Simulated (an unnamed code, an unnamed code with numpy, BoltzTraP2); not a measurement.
# AgCl: deformation potentials from strained cells, part 2 of 2

Aim: how do the band edges of AgCl move and split under small strains?

unnamed code; DFT PBEsol, scalar-relativistic, plane waves, PAW.

So far. Step 5 (Strained cell: uniform, -0.5 %): The pressure is 5.42 GPa.

The database entry behind the starting cell lists a pressure of 8.6 GPa, so it need not match the best structure at ambient conditions.

### 10. Strained cell: along z, +0.5 %

A stretch along z gives the potentials and stresses for that axis.

The cell differs from the one that the last finished run ended in (b 3.991 → 4.011 Å, c 5.243 → 5.268 Å).

input.yaml

```yaml
crystal:
  lattice:
    - [3.53, 0.0, 0.0]
    - [0.0, 4.011, 0.0]
    - [-0.972551, 0.0, 5.177769045]
  atoms:
    - { symbol: Ag, position: [0.1393215049, 0.25, 0.200159531] }
    - { symbol: Ag, position: [0.8606784951, 0.75, 0.799840469] }
    - { symbol: Cl, position: [0.3267147774, 0.25, 0.7261836176] }
    - { symbol: Cl, position: [0.6732852226, 0.75, 0.2738163824] }
kpoints:
  mp_grid: { grid: [6, 6, 4] }
hamiltonian:
  xc: pbesol
scf:
  occupations: { method: gaussian, width: 0.01 }
  n_extra_bands: 7
output:
  forces: true
  stress: true
  eigenvalues: true
  eigenstates: { kpoints: [[0.0, 0.0, 0.0], [0.5, 0.0, 0.5]] }
  write_potential: true
  volumetric_format: npy
relax:
  adjacent_minimum: "off"
  f_tol: 0.002
  max_steps: 30
```

Launch:

```console
dft run input.yaml --threads 2 --pin off --max-ram 5120MiB --backend cpu --events-out ev --progress --plain --runs-dir out
```

Numbers of over 12 decimals in the logs are rounded to 6 here.

What it wrote:

```text
[...]
Crystal: 4 atoms, lattice volume = 73.311 Å³
Basis set: ecut = 420 eV, 1421 PW (Γ), exchange–correlation on 48×54×72 points (8 copies of the dense FFT grid, shifted against one another)
Bands: 33, of which v1, the nominal top of the filled ones, is band 26 counted from 1 (25 counted from 0)
Symmetry: 4 space group operations
[...]
--- Relaxed structure (4 steps of the walk, 4 accepted, 0 SCFs on fresh bases) ---
  F+E_penalty+E_count = -17167.51818526 eV   max|allowed force component| = 5.837e-4 eV/Å
  atoms:
    - { symbol: Ag, position: [0.141203, 0.250000, 0.200307] }
    - { symbol: Ag, position: [0.858797, 0.750000, 0.799693] }
    - { symbol: Cl, position: [0.325372, 0.250000, 0.726328] }
    - { symbol: Cl, position: [0.674628, 0.750000, 0.273672] }
[key lines of the parts left out:]
SCF converged after 5 iterations
Free energy (F): -17167.518185 eV
Fermi energy:    10.762969 eV
P = ⅓ Tr σ = 3.8336 GPa (38.336 kbar)
```

Wall time 11 s (2 threads of Intel Xeon Platinum 8375C at 2.90GHz (Ice Lake), shared host); peak memory 0.45 GiB.

From the run's Fermi level; bands 1 to 26 are filled. Levels at the listed points:

```csv
k1,k2,k3,band 24 (eV),band 25 (eV),band 26 (eV),band 27 (eV),band 28 (eV),band 29 (eV)
0,0,0,-2.071,-1.983,-1.978,0.3056,2.355,7.479
0.5,0,0.5,-0.8932,-0.4418,-0.3056,2.55,4.293,5.567
```

### 11. Strained cell: along z, -0.5 %

The opposite sign, so that central differences cancel the even orders.

The cell differs from the one that the last finished run ended in (c 5.268 → 5.218 Å).

input.yaml: that of step 10 with these lines changed.

```diff
@@ -4,3 +4,3 @@
     - [0.0, 4.011, 0.0]
-    - [-0.972551, 0.0, 5.177769045]
+    - [-0.972551, 0.0, 5.126248955]
   atoms:
```

What it wrote:

```text
[...]
Crystal: 4 atoms, lattice volume = 72.582 Å³
Basis set: ecut = 420 eV, 1413 PW (Γ), exchange–correlation on 48×54×72 points (8 copies of the dense FFT grid, shifted against one another)
Bands: 33, of which v1, the nominal top of the filled ones, is band 26 counted from 1 (25 counted from 0)
Symmetry: 4 space group operations
[...]
--- Relaxed structure (4 steps of the walk, 4 accepted, 0 SCFs on fresh bases) ---
  F+E_penalty+E_count = -17167.49933998 eV   max|allowed force component| = 3.292e-4 eV/Å
  atoms:
    - { symbol: Ag, position: [0.137695, 0.25, 0.199853] }
    - { symbol: Ag, position: [0.862305, 0.750000, 0.800147] }
    - { symbol: Cl, position: [0.327830, 0.25, 0.725898] }
    - { symbol: Cl, position: [0.672170, 0.750000, 0.274102] }
[key lines of the parts left out:]
SCF converged after 4 iterations
Free energy (F): -17167.499340 eV
Fermi energy:    10.934738 eV
P = ⅓ Tr σ = 4.5948 GPa (45.948 kbar)
```

Run time: 13 s. Hardware: 2 threads; peak memory 0.45 GiB.

From the run's Fermi level; bands 1 to 26 are filled. Levels at the listed points:

```csv
k1,k2,k3,band 24 (eV),band 25 (eV),band 26 (eV),band 27 (eV),band 28 (eV),band 29 (eV)
0,0,0,-2.062,-1.975,-1.952,0.3194,2.383,7.44
0.5,0,0.5,-0.8966,-0.4647,-0.3194,2.542,4.326,5.59
```

### 12. Deformation potentials

Levels of different cells share no zero. Differences between bands need none; single edges are taken against the potential at the nuclei and a deep semicore band.

This step: DFT PBEsol, scalar-relativistic, plane waves, PAW (unnamed code with numpy post-processing).

This step gave:

```
modulus for uniform scaling (Voigt)     : 77.6 GPa
conduction volume potential             : -3.896 eV, from the deepest semicore band
valence volume potential                : -3.744 eV, from the deepest semicore band
longitudinal constants                  : 86.1, 98.2, 99.4 GPa, along x, y and z of the run's Cartesian frame, ions relaxed
effective acoustic potentials           : 3.93, 4.3 eV, electrons and holes, as the scattering model takes them: the volume part, with a shear part where a uniaxial potential or b and d were obtained; below cubic symmetry the r.m.s. over the strain directions that were run, each counted once
volume deformation potential of the gap : -0.152 eV, dE_gap/dlnV
```

Central differences at +-0.005; hydro per unit volume strain; mean over a degenerate set; potential at the nuclei: smooth potential under a Gaussian of 0.2 Å, mean over atoms; neither reference gives absolute potentials. Deformation, by row:

```csv
strain,band,point,kx (Å⁻¹),ky (Å⁻¹),kz (Å⁻¹),"dE/d(strain), from the electrostatic potential at the nuclei (eV)",the same from the deepest semicore band (eV),lowest branch less the mean (eV),highest branch less the mean (eV)
hydro,conduction,Γ,0,0,0,-3.64,-3.896,-,-
hydro,valence,A,-0.89,0,0.442,-3.488,-3.744,-,-
xx,conduction,Γ,0,0,0,-3.191,-3.493,-,-
xx,valence,A,-0.89,0,0.442,-5.241,-5.542,-,-
yy,conduction,Γ,0,0,0,-4.543,-4.635,-,-
yy,valence,A,-0.89,0,0.442,-4.823,-4.915,-,-
zz,conduction,Γ,0,0,0,-3.178,-3.554,-,-
zz,valence,A,-0.89,0,0.442,-0.406,-0.782,-,-
```

One per cent more volume, by uniform scaling, moves the gap of 0.62 eV by -2 meV.

### 13. Results

```yaml
modulus_for_uniform_scaling_voigt: 77.6 GPa
conduction_volume_potential: -3.896 eV, from the deepest semicore band
valence_volume_potential: -3.744 eV, from the deepest semicore band
longitudinal_constants: 86.1, 98.2, 99.4 GPa, along x, y and z of the run's Cartesian frame, ions relaxed
effective_acoustic_potentials: 3.93, 4.3 eV, electrons and holes, as the scattering model takes them: the volume part, with a shear part where a uniaxial potential or b and d were obtained; below cubic symmetry the r.m.s. over the strain directions that were run, each counted once
volume_deformation_potential_of_the_gap: -0.152 eV, dE_gap/dlnV
```

The gap changes by -0.15 eV per unit of uniform volume strain; no pressure coefficient is given, since the simple scheme used here fails for monoclinic and triclinic cells, for very soft cells and where levels near the edge can cross. The gap hardly moves with uniform scaling of the cell. Differences between bands need no reference. Shifts of a single edge depend on the reference, and neither one used here is absolute. Spin–orbit coupling is left out, which can shift and split bands of the heavier elements. The cell is held at the given size, where this functional leaves a pressure of 4.2 GPa; gaps, masses and elastic constants belong to that cell.

[Launcher and loader lines and one remark on files are left out of these logs.]

[Logs are printed without paths, hosts, clocks, repeated set-up lines and the standing remarks that a program may print on its own settings, such as how far it seeks lower states.]

[Hosts, paths, dates, database ids (printed as entryN), source tags and the programs' standing remarks are cut or masked in the printed files.]
